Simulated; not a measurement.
# Magnetic state of CaRhO3 from several starts, part 2 of 2

Wanted: the moments of CaRhO3 and the energy of each order that was tried.

Plane-wave spin-polarised DFT; first run at PBE with U = 2 eV on Rh d; each input names its own settings.

So far, largest site moment (μB): step 2 (start 1: ferro ++) 0.440; step 3 (start 2: antiferro +−) 0.403; step 4 (run 3 (antiferro q=(1/2,1/2,0) +−+−)) 0.438.

**5. Run 4 (antiferro q=(1/2,1/2,1/2) +−+−)**

Level of this step: PBE with U = 2 eV on Rh d; plane-wave spin-polarised DFT, collinear, default PAW files, self-consistent single point.

The density is converged from the given moments; the state reached depends on that start.

To compare like with like, the orbital state of the lowest run so far is carried over.

This order needs a doubled cell of 20 atoms.

This run holds the same structure in another cell (c 7.298 → 8.927 Å, α 90.0 → 80.0°, β 90.0 → 54.8°).

File input.yaml:

```yaml
crystal:
  lattice:
    - [3.1131418206, -9.8019218718, 0.0]
    - [3.1131418206, 0.0, 0.0]
    - [1.5565709103, -4.9009609359, 7.2975860801]
  atoms:
    - { symbol: Ca, position: [0.12483703, 0.25016297, 0.25] }
    - { symbol: Ca, position: [0.62483703, 0.25016297, 0.25] }
    - { symbol: Ca, position: [0.37516297, 0.74983703, 0.75] }
    - { symbol: Ca, position: [0.87516297, 0.74983703, 0.75] }
    - { symbol: Rh, position: [0.75, 0.0, 0.5], spin: 1.0 }
    - { symbol: Rh, position: [0.25, 0.0, 0.5], spin: -1.0 }
    - { symbol: Rh, position: [0.0, 0.0, 0.0], spin: 1.0 }
    - { symbol: Rh, position: [0.5, 0.0, 0.0], spin: -1.0 }
    - { symbol: O, position: [0.45050895, 0.92449105, 0.25] }
    - { symbol: O, position: [0.95050895, 0.92449105, 0.25] }
    - { symbol: O, position: [0.04949105, 0.07550895, 0.75] }
    - { symbol: O, position: [0.54949105, 0.07550895, 0.75] }
    - { symbol: O, position: [0.649509125, 0.62658867, 0.44780441] }
    - { symbol: O, position: [0.149509125, 0.62658867, 0.44780441] }
    - { symbol: O, position: [0.850490875, 0.37341133, 0.55219559] }
    - { symbol: O, position: [0.350490875, 0.37341133, 0.55219559] }
    - { symbol: O, position: [0.847313535, 0.62658867, 0.05219559] }
    - { symbol: O, position: [0.347313535, 0.62658867, 0.05219559] }
    - { symbol: O, position: [0.652686465, 0.37341133, 0.94780441] }
    - { symbol: O, position: [0.152686465, 0.37341133, 0.94780441] }
magnetization:
  spin_polarized: true
kpoints:
  mp_grid: { grid: [8, 8, 8] }
hamiltonian:
  xc: pbe
  hubbard:
    occupation_matrices:
      a2_more:
        matrix:
          - [0.6353, 0.0, 0.212, 0.0669, 0.0]
          - [0.0, 0.9454, 0.0, 0.0, -0.1516]
          - [0.212, 0.0, 0.8558, -0.0399, 0.0]
          - [0.0669, 0.0, -0.0399, 0.9719, 0.0]
          - [0.0, -0.1516, 0.0, 0.0, 0.5216]
      a2_less:
        matrix:
          - [0.5998, 0.0, 0.1733, 0.0446, 0.0]
          - [0.0, 0.6098, 0.0, 0.0, -0.0394]
          - [0.1733, 0.0, 0.7995, -0.0636, 0.0]
          - [0.0446, 0.0, -0.0636, 0.9567, 0.0]
          - [0.0, -0.0394, 0.0, 0.0, 0.4669]
      a3_more:
        matrix:
          - [0.6353, 0.0, -0.212, 0.0669, 0.0]
          - [0.0, 0.9454, 0.0, 0.0, 0.1516]
          - [-0.212, 0.0, 0.8558, 0.0399, 0.0]
          - [0.0669, 0.0, 0.0399, 0.9719, 0.0]
          - [0.0, 0.1516, 0.0, 0.0, 0.5216]
      a3_less:
        matrix:
          - [0.5998, 0.0, -0.1733, 0.0446, 0.0]
          - [0.0, 0.6098, 0.0, 0.0, 0.0394]
          - [-0.1733, 0.0, 0.7995, 0.0636, 0.0]
          - [0.0446, 0.0, 0.0636, 0.9567, 0.0]
          - [0.0, 0.0394, 0.0, 0.0, 0.4669]
    sites:
      - { site: 4, l: d, u_eff: 2.0, starting_ns: [{ spin: up, occupation_matrix: a2_more }, { spin: down, occupation_matrix: a2_less }] }
      - { site: 5, l: d, u_eff: 2.0, starting_ns: [{ spin: up, occupation_matrix: a2_less }, { spin: down, occupation_matrix: a2_more }] }
      - { site: 6, l: d, u_eff: 2.0, starting_ns: [{ spin: up, occupation_matrix: a3_more }, { spin: down, occupation_matrix: a3_less }] }
      - { site: 7, l: d, u_eff: 2.0, starting_ns: [{ spin: up, occupation_matrix: a3_less }, { spin: down, occupation_matrix: a3_more }] }
scf:
  occupations: { method: fermi_dirac, width: 0.05 }
  lower_state_search: "off"
checkpoint:
  write: ground.run
  compress: false
  write_wavefunctions: false
  write_every: 100000
```

The run is started by

```console
dft run input.yaml --threads 4 --pin off --max-ram 15360MiB --backend cpu --events-out ev --progress --plain --runs-dir out
```

Numbers of over 12 decimals in the logs are rounded to 6 here.

What it wrote:

```text
[...]
Crystal: 20 atoms, lattice volume = 222.684 Å³
Basis set: ecut = 420 eV, 4369 PW (Γ)
Bands: 112, of which v1, the nominal top of the filled ones, is band 90 counted from 1 (89 counted from 0)
Symmetry: 4 space group operations
[...]
k-points: 95 of 512 (time reversal used)
[...]
Starting moments: Σ|m| = 4 μB on 4 of 20 sites
[...]
Free energy (F): -39686.654289 eV
[...]
Internal energy: -39686.593880 eV  (E = F + TS)
E sigma→0 (E₀):  -39686.624085 eV
Entropy (-TS):   -0.060409 eV (-3.020 meV/atom)
Fermi energy:    11.413289 eV
[...]
--- Specified on-site occupations, and those of the state reported ---
  electrons in the specified blocks: 29.4508 specified, 29.4495 found
[...]
Occupation matrices written to <dir>
[key lines of the parts left out:]
SCF converged after 18 iterations
Magnetization: 0.0000 μB (90.0000 up, 90.0000 down)
```

Run time: 1.9 min. Hardware: 4 threads of Arm Neoverse V2, shared host; peak memory 3.2 GiB.

The run ends antiferromagnetic, with moments up to 0.420 μB, 1.53 meV an atom above the first run in free energy.

**6. Start 5: antiferro q=(0,0,1/2) +−+−**

The shells start from the occupation matrices of the lowest run so far, in the hope that the orders share one orbital state.

The cell is doubled to 20 atoms to hold this order.

This run holds the same structure in another cell (a 10.284 → 5.142 Å, b 3.113 → 5.142 Å, c 8.927 → 14.595 Å, α 80.0 → 90.0°, β 54.8 → 90.0°, γ 72.4 → 144.8°).

input.yaml, the sections that differ from step 5:

```yaml
crystal:
  lattice:
    - [1.5565709103, -4.9009609359, 0.0]
    - [1.5565709103, 4.9009609359, 0.0]
    - [0.0, 0.0, 14.5951721602]
  atoms:
    - { symbol: Ca, position: [0.74983703, 0.25016297, 0.125] }
    - { symbol: Ca, position: [0.74983703, 0.25016297, 0.625] }
    - { symbol: Ca, position: [0.25016297, 0.74983703, 0.375] }
    - { symbol: Ca, position: [0.25016297, 0.74983703, 0.875] }
    - { symbol: Rh, position: [0.0, 0.0, 0.25], spin: 1.0 }
    - { symbol: Rh, position: [0.0, 0.0, 0.75], spin: -1.0 }
    - { symbol: Rh, position: [0.0, 0.0, 0.0], spin: 1.0 }
    - { symbol: Rh, position: [0.0, 0.0, 0.5], spin: -1.0 }
    - { symbol: O, position: [0.07550895, 0.92449105, 0.125] }
    - { symbol: O, position: [0.07550895, 0.92449105, 0.625] }
    - { symbol: O, position: [0.92449105, 0.07550895, 0.375] }
    - { symbol: O, position: [0.92449105, 0.07550895, 0.875] }
    - { symbol: O, position: [0.37341133, 0.62658867, 0.223902205] }
    - { symbol: O, position: [0.37341133, 0.62658867, 0.723902205] }
    - { symbol: O, position: [0.62658867, 0.37341133, 0.276097795] }
    - { symbol: O, position: [0.62658867, 0.37341133, 0.776097795] }
    - { symbol: O, position: [0.37341133, 0.62658867, 0.026097795] }
    - { symbol: O, position: [0.37341133, 0.62658867, 0.526097795] }
    - { symbol: O, position: [0.62658867, 0.37341133, 0.473902205] }
    - { symbol: O, position: [0.62658867, 0.37341133, 0.973902205] }
kpoints:
  mp_grid: { grid: [8, 8, 2] }
# magnetization, hamiltonian, scf, checkpoint: as in step 5
```

What it wrote:

```text
[...]
Crystal: 20 atoms, lattice volume = 222.684 Å³
Basis set: ecut = 420 eV, 4365 PW (Γ)
Bands: 112, of which v1, the nominal top of the filled ones, is band 90 counted from 1 (89 counted from 0)
Symmetry: 4 space group operations
[...]
k-points: 42 of 128 (time reversal used)
[...]
Starting moments: Σ|m| = 4 μB on 4 of 20 sites
[...]
Free energy (F): -39686.658625 eV
[...]
Internal energy: -39686.599398 eV  (E = F + TS)
E sigma→0 (E₀):  -39686.629012 eV
Entropy (-TS):   -0.059227 eV (-2.961 meV/atom)
Fermi energy:    11.416744 eV
[...]
--- Specified on-site occupations, and those of the state reported ---
  electrons in the specified blocks: 29.4508 specified, 29.4492 found
[...]
Occupation matrices written to <dir>
[key lines of the parts left out:]
SCF converged after 18 iterations
Magnetization: 0.0000 μB (90.0000 up, 90.0000 down)
```

The job ended after 47 s (4 threads; peak memory 1.8 GiB; 3.1 min of CPU time).

The run ends antiferromagnetic, with moments up to 0.421 μB, 1.32 meV an atom above the first run in free energy.

**7. The states side by side**

Lowest of the starts tried; no proof of the ground state. Ranking, by row:

```csv
typed order,final state,order kept,energy over the lowest (meV an atom),energy (meV a magnetic atom),largest moment (μB),net moment (μB a cell),atoms
ferro ++,ferromagnetic,yes,0,0,0.44,1.998,10
"antiferro q=(1/2,1/2,0) +-+-",antiferromagnetic,yes,0.478,2.391,0.438,0,20
"antiferro q=(0,0,1/2) +-+-",antiferromagnetic,yes,1.315,6.577,0.421,0,20
"antiferro q=(1/2,1/2,1/2) +-+-",antiferromagnetic,yes,1.532,7.661,0.42,0,20
antiferro +-,antiferromagnetic,yes,6.348,31.74,0.403,0,10
```

**8. Do the couplings give these energies?**

Couplings from a run on the lowest state (constrained moments), the nearest shells, then any above a tenth of the largest J:

```csv
pair,distance (Å),mean J (meV),range within the shell (meV)
Rh–Rh,3.11,7.38,0
Rh–Rh,3.65,7.38,0
Rh–Rh,4.80,0.681,0
Rh–Rh,5.14,0.0897,0
Rh–Rh,6.23,-0.273,0
Rh–Rh,6.31,0.0247,0
Rh–Rh,6.77,0.0742,0
Rh–Rh,7.22,-0.0622,0
Rh–Rh,7.30,-3.40,0
```

With E = −Σ J e·e over ordered pairs, summed pair by pair out to 11.85 Å, the orders cost (meV a magnetic atom):

```csv
typed order,self-consistent,from the couplings
ferro ++,0.0,0.0
"antiferro q=(1/2,1/2,0) +-+-",2.4,2.4
"antiferro q=(0,0,1/2) +-+-",6.6,6.0
"antiferro q=(1/2,1/2,1/2) +-+-",7.7,7.0
antiferro +-,31.7,34.2
```

**9. Results**

```yaml
lowest_state_found: ferromagnetic (typed ferro ++)
largest_site_moment_in_that_state: 0.440 μB
net_moment_a_cell_in_that_state: 2 μB
next_state: antiferromagnetic, 2.39 meV a magnetic atom higher
```

**Reading.** Of the runs that finished, the ferromagnetic state from the start «ferro ++» lies lowest, with moments up to 0.440 μB, 2.4 meV a magnetic atom below the next, an antiferromagnetic state. The couplings rank the orders as the self-consistent runs do; the largest miss is 2.50 meV, on an order at 31.7 meV. These are free energies at a smearing of 0.05 eV; extrapolated to zero width the step to the next state is 3.00 meV a magnetic atom.

Caveats: The k meshes of the cells are not all equivalent, which blurs small differences. Only free energies at a smearing of 0.05 eV are compared; with states at the Fermi level the differences shift at zero width. Only 5 distinct collinear end states were compared; further patterns, canted and longer-period orders are not in the ranking. The cell is a computed entry of a database, at its computed volume; whether it is the phase that this substance takes at low temperature was not checked, so the results belong to this structure alone. The self-consistent state leaves out spin–orbit coupling, though moments sit on 4d or 5d atoms.

[Logs and program files are shortened in this print: banners, set-up blocks, solver, clock and traceback lines can be left out without a mark of their own.]

[Logs are printed without paths, hosts, clocks, repeated set-up lines and the standing remarks that a program may print on its own settings, such as how far it seeks lower states.]

[Hosts, paths, dates, database ids (printed as entryN), source tags and the programs' standing remarks are cut or masked in the printed files.]

[Where a cell is said to come from a database of computed structures, the database is the Materials Project.]
